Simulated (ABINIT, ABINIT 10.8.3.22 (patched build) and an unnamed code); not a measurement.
# Li3OBr (Pm-3m): Bethe-Salpeter spectra with ABINIT

Wanted: excitons and ε₂ of Li3OBr (Pm-3m), with cost.

Program: ABINIT 10.8.3.22 (patched build) and the unnamed code. Level of theory: LDA and many-body steps on it, plane waves. Results are calculated unless marked as measured.

Report form: the programs' logs are mostly left out.

## 1. The starting structure

Symmetry: Pm-3m, No. 221, cubic system. The conventional cell has a = 3.949 Å, b = 3.949 Å, c = 3.949 Å, α = 90.00°, β = 90.00°, γ = 90.00°. Nearest to Li lie 2 O at 1.97 Å and 8 Li at 2.79 Å and 4 Br at 2.79 Å. Nearest to Br lie 12 Li at 2.79 Å. O has 6 Li at 1.97 Å nearest. Farther neighbours and most contacts between anions are not listed.

The cell and positions are those that the Materials Project relaxed with its own functionals (PBE, PBE+U or r2SCAN), kept fixed.

## 2. Empty states on the mesh, 2×2×2 mesh, 45 bands

This step: ABINIT 10.8.3.22 (patched build); DFT, LDA, plane waves, norm-conserving pseudopotentials.

The sums over transitions need many empty states on a uniform mesh; this step solves for them.

The input, run.abi:

```
acell 3*1.0 Angstrom
rprim 
  3.948643000000 0.000000000000 0.000000000000
  0.000000000000 3.948643000000 0.000000000000
  0.000000000000 0.000000000000 3.948643000000
ntypat 3
znucl 3 35 8
natom 5
typat 1 1 1 2 3
xred 
  0.500000000000 0.000000000000 0.000000000000
  0.000000000000 0.000000000000 0.500000000000
  0.000000000000 0.500000000000 0.000000000000
  0.500000000000 0.500000000000 0.500000000000
  0.000000000000 0.000000000000 0.000000000000
pp_dirpath "pseudos"
pseudos "Li.upf, Br.upf, O.upf"
ecut 36
ngkpt 2 2 2
nshiftk 1
shiftk 0 0 0
kptopt 1
chksymbreak 0
iscf -2
irdden 1
istwfk *1
nband 45
nbdbuf 4
tolwfr 1e-09
nstep 60
prtvol 0
indata_prefix "in"
outdata_prefix "out"
tmpdata_prefix "tmp"
```

Started as:

```bash
$ abinit run.abi > log
```

Hardware: 1 MPI rank of Arm Neoverse V1, shared host.

Numbers from this step:

* gap: 4.253 eV
* k of the valence top: 0.5, 0.5, 0
* k of the conduction bottom: 0.5, 0.5, 0
* least direct gap: 4.253 eV
* k points computed: 4
* lowest point of the top converged band, above the valence top: 30.38 eV

On this mesh the gap is 4.253 eV.

The density comes from a self-consistent run that is not shown.

## 3. Screening, 2×2×2 mesh, 41 bands, screening to 98 eV

The RPA dielectric matrix is built and inverted for each q.

This step: RPA screening on LDA, plane waves, norm-conserving pseudopotentials.

Edit run.abi of step 2 so:

```diff
@@ -23,10 +23,11 @@
 chksymbreak 0
-iscf -2
-irdden 1
 istwfk *1
-nband 45
-nbdbuf 4
-tolwfr 1e-09
-nstep 60
-prtvol 0
+occopt 1
+irdwfk 1
+optdriver 3
+nband 41
+ecuteps 3.6
+inclvkb 2
+awtr 1
+symchi 1
 indata_prefix "in"
```

Started as:

```bash
$ abinit run.abi > log
```

Numbers from this step:

- ε∞ with local fields, on this mesh, along the program's q direction: 4.452
- the same without local fields: 4.994
- plasma frequency: 22.20 eV
- plane waves in the screening matrix: 147

Local fields lower ε∞ by 11 %. On a Γ-centred mesh this coarse the value itself is usually too large, while a short band sum pulls it down.

## 4. Self-energy, 2×2×2 mesh, 41 bands, screening to 98 eV

The self-energy is evaluated for the states that the input lists, and the levels follow from it, in one-shot runs by the linearised quasiparticle equation.

This step: G0W0 on LDA, plane waves, norm-conserving pseudopotentials.

Edit run.abi of step 3 so:

```diff
@@ -26,8 +26,17 @@
 irdwfk 1
-optdriver 3
+optdriver 4
 nband 41
+gwcalctyp 0
+ecutsigx 36
+symsigma 1
+nkptgw 2
+kptgw 
+  0.5000000000 0.5000000000 0.0000000000
+  0.0000000000 0.0000000000 0.0000000000
+bdgw 
+  10 13
+  9 14
 ecuteps 3.6
-inclvkb 2
-awtr 1
-symchi 1
+irdscr 1
+ppmodel 1
 indata_prefix "in"
```

Started as:

```bash
$ abinit run.abi > log
```

Hardware: 1 MPI rank.

This step gave:

| Quantity | Value |
| --- | --- |
| G0W0 gap on the points computed | 6.047 eV |
| starting gap on the mesh | 4.253 eV |
| k of the valence top | 0.5, 0.5, 0 |
| k of the conduction bottom | 0.5, 0.5, 0 |
| least direct G0W0 gap on the computed points | 6.047 eV |

The gap on the mesh goes from 4.25 eV to 6.05 eV, a correction of +1.79 eV.

The gap opens by 1.794 eV; the next steps shift the empty bands rigidly by 1.794 eV.

## 5. Excitons

Optical absorption needs the electron-hole interaction, solved here in a basis of vertical transitions on the mesh.

This step: Bethe-Salpeter equation on LDA with a scissors shift, plane waves, norm-conserving pseudopotentials.

Edit run.abi of step 4 so:

```diff
@@ -26,17 +26,17 @@
 irdwfk 1
-optdriver 4
-nband 41
-gwcalctyp 0
-ecutsigx 36
-symsigma 1
-nkptgw 2
-kptgw 
-  0.5000000000 0.5000000000 0.0000000000
-  0.0000000000 0.0000000000 0.0000000000
-bdgw 
-  10 13
-  9 14
+optdriver 99
+bs_calctype 1
+mbpt_sciss 1.794 eV
+bs_loband 6
+nband 17
+bs_exchange_term 1
+bs_coulomb_term 11
+bs_coupling 0
+bs_algorithm 1
+bs_freq_mesh 0 12 0.1 eV
+zcut 0.15 eV
 ecuteps 3.6
+ecutwfn 18
+inclvkb 2
 irdscr 1
-ppmodel 1
 indata_prefix "in"
```

Started as:

```bash
$ abinit run.abi > log
```

Numbers from this step:

| Quantity | Value |
| --- | --- |
| direct gap of the transition levels | 6.047 eV |
| transitions in the window | 288 |
| first strong exciton (over a fiftieth of the strongest listed) | 5.024 eV |
| lowest state | 5.023 eV |
| binding of the lowest state below the direct gap | 1.024 eV |
| Coulomb term of one mesh cell | 1.163 eV |

The binding is 0.88 times the screened Coulomb term of one mesh cell (1.16 eV), so it is not shown settled.

The lowest state lies at 5.023 eV, 1.024 eV under the direct gap.

Lines within 3 meV are set at the lowest of them, and the highest group, which the list may cut short, is left out. Lines of the exciton spectrum (strongest = 100):

```
position (eV)  lines merged  oscillator strength, relative
        5.023             3                            1.4
        5.037             3                            100
        5.599             3                             88
        6.094             1                            0.0
        6.107             1                            0.0
        6.112             1                            0.0
        6.599             3                            0.0
```

The ε₂ has structure finer than the step of the table below, so its rows give means over 0.25 eV, whole bins alone (the curve runs from 0 to 11.9 eV). Peaks (eV: height): BSE 5.000: 13.5, 5.600: 13.0, 6.700: 20.7, 7.900: 7.61, 8.400: 7.01, 10.000: 4.92; no electron-hole interaction 6.000: 6.26, 6.700: 7.29, 7.800: 18.6, 8.900: 9.08, 9.500: 11.2, 10.800: 7.34; Kohn-Sham, no shift 4.300: 6.37, 4.900: 7.38, 6.000: 18.5, 7.100: 9.04, 7.700: 11.1, 9.000: 7.34, 11.800: 4.55.

Mean over the three Cartesian directions of q; broadening 0.15 eV; transition window only. Limits: finite bands, cutoff and mesh; no spin-orbit coupling; coarse k mesh; exciton not shown settled in the k mesh. ε₂ against photon energy; means over each step:

| photon energy (eV) | BSE | no electron-hole interaction | Kohn-Sham, no shift |
| --- | --- | --- | --- |
| 0.25 | 0.00637 | 0.00313 | 0.00715 |
| 0.50 | 0.0129 | 0.00631 | 0.0144 |
| 0.75 | 0.0197 | 0.00956 | 0.0221 |
| 1.00 | 0.0270 | 0.0129 | 0.0305 |
| 1.25 | 0.0349 | 0.0165 | 0.0397 |
| 1.50 | 0.0437 | 0.0203 | 0.0502 |
| 1.75 | 0.0538 | 0.0245 | 0.0626 |
| 2.00 | 0.0656 | 0.0290 | 0.0776 |
| 2.25 | 0.0796 | 0.0340 | 0.0962 |
| 2.50 | 0.0968 | 0.0397 | 0.121 |
| 2.75 | 0.118 | 0.0462 | 0.154 |
| 3.00 | 0.147 | 0.0538 | 0.203 |
| 3.25 | 0.185 | 0.0627 | 0.283 |
| 3.50 | 0.239 | 0.0736 | 0.435 |
| 3.75 | 0.322 | 0.0869 | 0.807 |
| 4.00 | 0.461 | 0.104 | 2.34 |
| 4.25 | 0.726 | 0.126 | 5.50 |
| 4.50 | 1.39 | 0.157 | 3.38 |
| 4.75 | 3.92 | 0.202 | 5.04 |
| 5.00 | 11.1 | 0.274 | 4.91 |
| 5.25 | 7.69 | 0.406 | 2.13 |
| 5.50 | 9.52 | 0.718 | 2.42 |
| 5.75 | 7.52 | 1.86 | 6.60 |
| 6.00 | 2.94 | 5.28 | 15.4 |
| 6.25 | 3.02 | 3.75 | 7.76 |
| 6.50 | 8.34 | 4.39 | 3.32 |
| 6.75 | 16.4 | 5.57 | 3.14 |
| 7.00 | 6.11 | 2.36 | 6.64 |
| 7.25 | 2.36 | 2.20 | 6.54 |
| 7.50 | 2.14 | 5.30 | 6.09 |
| 7.75 | 4.75 | 14.8 | 9.25 |
| 8.00 | 5.96 | 9.52 | 7.11 |
| 8.25 | 5.07 | 3.58 | 6.38 |
| 8.50 | 5.82 | 2.99 | 2.87 |
| 8.75 | 3.04 | 5.89 | 4.03 |
| 9.00 | 3.23 | 7.09 | 6.82 |
| 9.25 | 1.68 | 5.54 | 3.80 |
| 9.50 | 1.29 | 9.32 | 1.48 |
| 9.75 | 2.83 | 7.10 | 1.37 |
| 10.00 | 4.25 | 7.03 | 2.94 |
| 10.25 | 1.81 | 3.14 | 3.95 |
| 10.50 | 0.957 | 3.49 | 1.92 |
| 10.75 | 1.47 | 6.72 | 1.27 |
| 11.00 | 2.72 | 4.53 | 1.33 |
| 11.25 | 2.62 | 1.65 | 1.97 |
| 11.50 | 1.09 | 1.30 | 2.19 |
| 11.75 | 0.639 | 2.57 | 3.99 |

## 6. Triplet (no exchange term)

Edit run.abi of step 5 so:

```diff
@@ -30,4 +30,4 @@
 bs_loband 6
-nband 17
-bs_exchange_term 1
+nband 15
+bs_exchange_term 0
 bs_coulomb_term 11
@@ -35,3 +35,3 @@
 bs_algorithm 1
-bs_freq_mesh 0 12 0.1 eV
+bs_freq_mesh 0 10 0.1 eV
 zcut 0.15 eV
```

Started as:

```bash
$ abinit run.abi > log
```

The lowest triplet lies at 4.967 eV; without spin-orbit coupling triplets are dark, so no spectrum is read.

## 7. Beyond Tamm-Dancoff

Edit run.abi of step 6 so:

```diff
@@ -31,5 +31,5 @@
 nband 15
-bs_exchange_term 0
+bs_exchange_term 1
 bs_coulomb_term 11
-bs_coupling 0
+bs_coupling 1
 bs_algorithm 1
```

Started as:

```bash
$ abinit run.abi > log
```

Hardware: 1 MPI rank.

This step gave:

```
direct gap of the transition levels              : 6.047 eV
transitions in the window                        : 192
lowest state                                     : 5.03 eV
binding of the lowest state below the direct gap : 1.017 eV
Coulomb term of one mesh cell                    : 1.163 eV
```

The binding is 0.87 times the screened Coulomb term of one mesh cell (1.16 eV), so it is not shown settled.

The lowest state lies at 5.030 eV, 1.017 eV under the direct gap.

## 8. RPA with local fields (no direct term)

Edit run.abi of step 7 so:

```diff
@@ -30,8 +30,8 @@
 bs_loband 6
-nband 15
+nband 17
 bs_exchange_term 1
-bs_coulomb_term 11
-bs_coupling 1
-bs_algorithm 1
-bs_freq_mesh 0 10 0.1 eV
+bs_coulomb_term 0
+bs_coupling 0
+bs_algorithm 2
+bs_freq_mesh 0 12 0.1 eV
 zcut 0.15 eV
@@ -41,2 +41,4 @@
 irdscr 1
+bs_haydock_niter 300
+bs_haydock_tol -0.02 0
 indata_prefix "in"
```

Started as:

```bash
$ abinit run.abi > log
```

This step gave:

- direct gap of the transition levels: 6.047 eV
- transitions in the window: 288

Mean over the three Cartesian directions of q; broadening 0.15 eV; transition window only. Limits: finite bands, cutoff and mesh; no spin-orbit coupling; coarse k mesh. ε₂ against photon energy; read off at these points:

| photon energy (eV) | BSE | no electron-hole interaction | Kohn-Sham, no shift |
| --- | --- | --- | --- |
| 0.00 | 0 | 0 | 0 |
| 0.30 | 0.0034 | 0.0038 | 0.0086 |
| 0.60 | 0.0069 | 0.0076 | 0.0174 |
| 1.00 | 0.0118 | 0.0129 | 0.0304 |
| 1.30 | 0.0157 | 0.0172 | 0.0416 |
| 1.60 | 0.02 | 0.0219 | 0.0548 |
| 1.90 | 0.0247 | 0.0271 | 0.0710 |
| 2.30 | 0.032 | 0.0351 | 0.100 |
| 2.60 | 0.0385 | 0.0421 | 0.132 |
| 2.90 | 0.0462 | 0.0505 | 0.180 |
| 3.20 | 0.0555 | 0.0607 | 0.260 |
| 3.50 | 0.0672 | 0.0734 | 0.422 |
| 3.90 | 0.0883 | 0.0963 | 1.26 |
| 4.20 | 0.111 | 0.121 | 6.11 |
| 4.50 | 0.144 | 0.156 | 2.88 |
| 4.80 | 0.195 | 0.212 | 6.21 |
| 5.10 | 0.286 | 0.311 | 2.93 |
| 5.50 | 0.606 | 0.678 | 2.23 |
| 5.80 | 1.67 | 2.06 | 7.47 |
| 6.10 | 7.43 | 6.25 | 15.4 |
| 6.40 | 2.90 | 2.86 | 3.68 |
| 6.70 | 7.59 | 7.29 | 2.72 |
| 6.80 | 5.89 | 4.65 | 3.11 |
| 7.10 | 1.73 | 1.87 | 9.04 |
| 7.40 | 1.94 | 3.01 | 4.74 |
| 7.70 | 6.76 | 13.8 | 11.1 |
| 7.90 | 15.3 | 15.0 | 6.44 |
| 8.00 | 10.9 | 8.47 | 6.36 |
| 8.40 | 2.65 | 2.88 | 3.30 |
| 8.70 | 3.45 | 4.53 | 3.00 |
| 8.90 | 7.81 | 9.08 | 6.86 |
| 9.00 | 7.55 | 7.35 | 7.34 |
| 9.30 | 2.82 | 5.45 | 2.66 |
| 9.60 | 5.74 | 8.99 | 1.19 |
| 10.00 | 10.7 | 7.96 | 3.01 |
| 10.30 | 2.87 | 2.54 | 4.13 |
| 10.60 | 1.86 | 4.66 | 1.33 |
| 10.90 | 4.98 | 6.75 | 1.16 |
| 11.00 | 7.73 | 4.36 | 1.18 |
| 11.30 | 2.42 | 1.35 | 2.04 |
| 11.60 | 1.16 | 1.41 | 2.82 |
| 11.90 | 1.83 | 3.90 | 2.80 |

## 9. Dielectric constant by perturbation theory

This step: unnamed code; DFT, LDA, linear response to an electric field, plane waves, PAW.

The response to a uniform field gives ε∞, a yardstick for the screening that GW builds on its mesh.

The input, input.yaml:

```yaml
crystal:
  lattice:
    - [3.948643, 0.0, 0.0]
    - [0.0, 3.948643, 0.0]
    - [0.0, 0.0, 3.948643]
  atoms:
    - { symbol: Li, position: [0.5, 0.0, 0.0] }
    - { symbol: Li, position: [0.0, 0.0, 0.5] }
    - { symbol: Li, position: [0.0, 0.5, 0.0] }
    - { symbol: Br, position: [0.5, 0.5, 0.5] }
    - { symbol: O, position: [0.0, 0.0, 0.0] }
kpoints:
  mp_grid: { grid: [6, 6, 6] }
hamiltonian:
  xc: lda
scf:
  occupations: { method: fixed }
dielectric: {}
```

Started as:

```bash
$ dft run input.yaml --threads 1 --pin off --max-ram 1382MiB --backend cpu --events-out ev --progress --plain --runs-dir out
```

Run time: 24 s. Hardware: 1 thread; peak memory 0.43 GiB.

The field response gives a mean ε∞ of 3.69, which the model screening below takes as its input.

## 10. Model screening

This step: ABINIT 10.8.3.22 (patched build); Bethe-Salpeter equation on LDA with a scissors shift, plane waves, norm-conserving pseudopotentials.

Edit run.abi of step 8 so:

```diff
@@ -32,3 +32,3 @@
 bs_exchange_term 1
-bs_coulomb_term 0
+bs_coulomb_term 21
 bs_coupling 0
@@ -40,3 +40,4 @@
 inclvkb 2
-irdscr 1
+mdf_epsinf 3.69
+irdden 1
 bs_haydock_niter 300
```

Started as:

```bash
$ abinit run.abi > log
```

Numbers from this step:

* direct gap of the transition levels: 6.047 eV
* transitions in the window: 288
* Coulomb term of one mesh cell: 1.403 eV

## 11. Empty states on the mesh, 4×4×4 mesh, 28 bands

This step: DFT, LDA, plane waves, norm-conserving pseudopotentials.

Edit run.abi of step 10 so:

```diff
@@ -18,28 +18,15 @@
 ecut 36
-ngkpt 2 2 2
+ngkpt 4 4 4
 nshiftk 1
-shiftk 0 0 0
-kptopt 1
+shiftk 0.11 0.21 0.31
+kptopt 3
 chksymbreak 0
+iscf -2
+irdden 1
 istwfk *1
-occopt 1
-irdwfk 1
-optdriver 99
-bs_calctype 1
-mbpt_sciss 1.794 eV
-bs_loband 6
-nband 17
-bs_exchange_term 1
-bs_coulomb_term 21
-bs_coupling 0
-bs_algorithm 2
-bs_freq_mesh 0 12 0.1 eV
-zcut 0.15 eV
-ecuteps 3.6
-ecutwfn 18
-inclvkb 2
-mdf_epsinf 3.69
-irdden 1
-bs_haydock_niter 300
-bs_haydock_tol -0.02 0
+nband 28
+nbdbuf 4
+tolwfr 1e-09
+nstep 60
+prtvol 0
 indata_prefix "in"
```

Started as:

```bash
$ abinit run.abi > log
```

Numbers from this step:

| Item | Value |
| --- | --- |
| gap | 4.432 eV |
| k of the valence top | 0.0275, -0.4475, -0.4225 |
| k of the conduction bottom | 0.0275, -0.4475, -0.4225 |
| least direct gap | 4.432 eV |
| k points computed | 64 |
| lowest point of the top converged band, above the valence top | 15.63 eV |

On this mesh the gap is 4.432 eV.

## 12. Denser, shifted k mesh (4×4×4)

This step: Bethe-Salpeter equation on LDA with a scissors shift, plane waves, norm-conserving pseudopotentials.

Edit run.abi of step 11 so:

```diff
@@ -23,10 +23,23 @@
 chksymbreak 0
-iscf -2
+istwfk *1
+occopt 1
+irdwfk 1
+optdriver 99
+bs_calctype 1
+mbpt_sciss 1.794 eV
+bs_loband 6
+nband 17
+bs_exchange_term 1
+bs_coulomb_term 21
+bs_coupling 0
+bs_algorithm 2
+bs_freq_mesh 0 12 0.1 eV
+zcut 0.15 eV
+ecuteps 3
+ecutwfn 18
+inclvkb 2
+mdf_epsinf 3.69
 irdden 1
-istwfk *1
-nband 28
-nbdbuf 4
-tolwfr 1e-09
-nstep 60
-prtvol 0
+bs_haydock_niter 300
+bs_haydock_tol -0.02 0
 indata_prefix "in"
```

Started as:

```bash
$ abinit run.abi > log
```

Numbers from this step:

- direct gap of the transition levels: 6.226 eV
- transitions in the window: 2304
- Coulomb term of one mesh cell: 0.7017 eV

The ε₂ has structure finer than the step of the table below, so its rows give means over 0.5 eV, whole bins alone (the curve runs from 0 to 11.9 eV). Peaks (eV: height): BSE 6.10: 7.79, 6.60: 7.16, 7.10: 8.08; no electron-hole interaction 8.50: 6.63; Kohn-Sham, no shift 6.70: 6.62, 10.10: 4.51.

Mean over the three Cartesian directions of q; broadening 0.15 eV; transition window only. Limits: finite bands, cutoff and mesh; no spin-orbit coupling; coarse k mesh; exciton not shown settled in the k mesh. ε₂ against photon energy; means over each step:

```
photon energy (eV)      BSE  no electron-hole interaction  Kohn-Sham, no shift
               0.5  0.00674                       0.00369              0.00741
               1.0   0.0139                       0.00752               0.0154
               1.5   0.0220                        0.0117               0.0245
               2.0   0.0319                        0.0164               0.0358
               2.5   0.0445                        0.0218               0.0509
               3.0   0.0619                        0.0285               0.0732
               3.5   0.0880                        0.0371                0.112
               4.0    0.132                        0.0486                0.218
               4.5    0.220                        0.0651                0.717
               5.0    0.492                        0.0917                 1.46
               5.5     2.29                         0.145                 2.59
               6.0     5.74                         0.372                 4.34
               6.5     6.46                         0.953                 5.98
               7.0     6.99                          1.86                 6.10
               7.5     5.91                          3.21                 6.08
               8.0     4.37                          5.20                 5.37
               8.5     3.86                          6.27                 4.38
               9.0     3.02                          6.08                 4.33
               9.5     2.61                          5.96                 3.83
              10.0     2.49                          4.80                 4.24
              10.5     2.09                          4.29                 3.56
              11.0     2.13                          4.15                 3.08
              11.5     1.91                          3.90                 2.94
```

## 13. Empty states on the mesh, 4×4×4 mesh, 28 bands

This step: DFT, LDA, plane waves, norm-conserving pseudopotentials.

Edit run.abi of step 12 so:

```diff
@@ -23,23 +23,10 @@
 chksymbreak 0
+iscf -2
+irdden 1
 istwfk *1
-occopt 1
-irdwfk 1
-optdriver 99
-bs_calctype 1
-mbpt_sciss 1.794 eV
-bs_loband 6
-nband 17
-bs_exchange_term 1
-bs_coulomb_term 21
-bs_coupling 0
-bs_algorithm 2
-bs_freq_mesh 0 12 0.1 eV
-zcut 0.15 eV
-ecuteps 3
-ecutwfn 18
-inclvkb 2
-mdf_epsinf 3.69
-irdden 1
-bs_haydock_niter 300
-bs_haydock_tol -0.02 0
+nband 28
+nbdbuf 4
+tolwfr 1e-09
+nstep 60
+prtvol 0
 indata_prefix "in"
```

Started as:

```bash
$ abinit run.abi > log
```

Hardware: 1 MPI rank.

This step gave:

| Item | Value |
| --- | --- |
| gap | 4.432 eV |
| k of the valence top | 0.0275, -0.4475, -0.4225 |
| k of the conduction bottom | 0.0275, -0.4475, -0.4225 |
| least direct gap | 4.432 eV |
| k points computed | 64 |
| lowest point of the top converged band, above the valence top | 15.63 eV |

On this mesh the gap is 4.432 eV.

## 14. Denser, shifted k mesh (4×4×4)

This step: Bethe-Salpeter equation on LDA with a scissors shift, plane waves, norm-conserving pseudopotentials.

Edit run.abi of step 13 so:

```diff
@@ -23,10 +23,23 @@
 chksymbreak 0
-iscf -2
+istwfk *1
+occopt 1
+irdwfk 1
+optdriver 99
+bs_calctype 1
+mbpt_sciss 1.794 eV
+bs_loband 6
+nband 17
+bs_exchange_term 1
+bs_coulomb_term 21
+bs_coupling 0
+bs_algorithm 2
+bs_freq_mesh 0 12 0.1 eV
+zcut 0.15 eV
+ecuteps 3
+ecutwfn 18
+inclvkb 2
+mdf_epsinf 3.69
 irdden 1
-istwfk *1
-nband 28
-nbdbuf 4
-tolwfr 1e-09
-nstep 60
-prtvol 0
+bs_haydock_niter 300
+bs_haydock_tol -0.02 0
 indata_prefix "in"
```

Started as:

```bash
$ abinit run.abi > log
```

Numbers from this step:

| Property | Result |
| --- | --- |
| direct gap of the transition levels | 6.226 eV |
| transitions in the window | 2304 |
| Coulomb term of one mesh cell | 0.7017 eV |

(Continued in part 2 of 2.)

[Paths, hosts, dates, memory and timing lines, banners, echoed tables and standing remarks are left out of the program output.]

[Logs are printed without paths, hosts, clocks, repeated set-up lines and the standing remarks that a program may print on its own settings, such as how far it seeks lower states.]

[Runs of the session that timed out or met a known fault of the program may be left out.]

[Hosts, paths, dates, database ids (printed as entryN), source tags and the programs' standing remarks are cut or masked in the printed files.]

[G0W0 gaps are taken among the corrected bands and points alone; a level outside them can change the order at an edge.]

[Where the unnamed code stands beside ABINIT at settings called matched, ABINIT's density can come from a denser mesh and the files from another edition; pairs whose starting gaps differed by over 0.03 eV were left out, so agreement reads better than it is.]
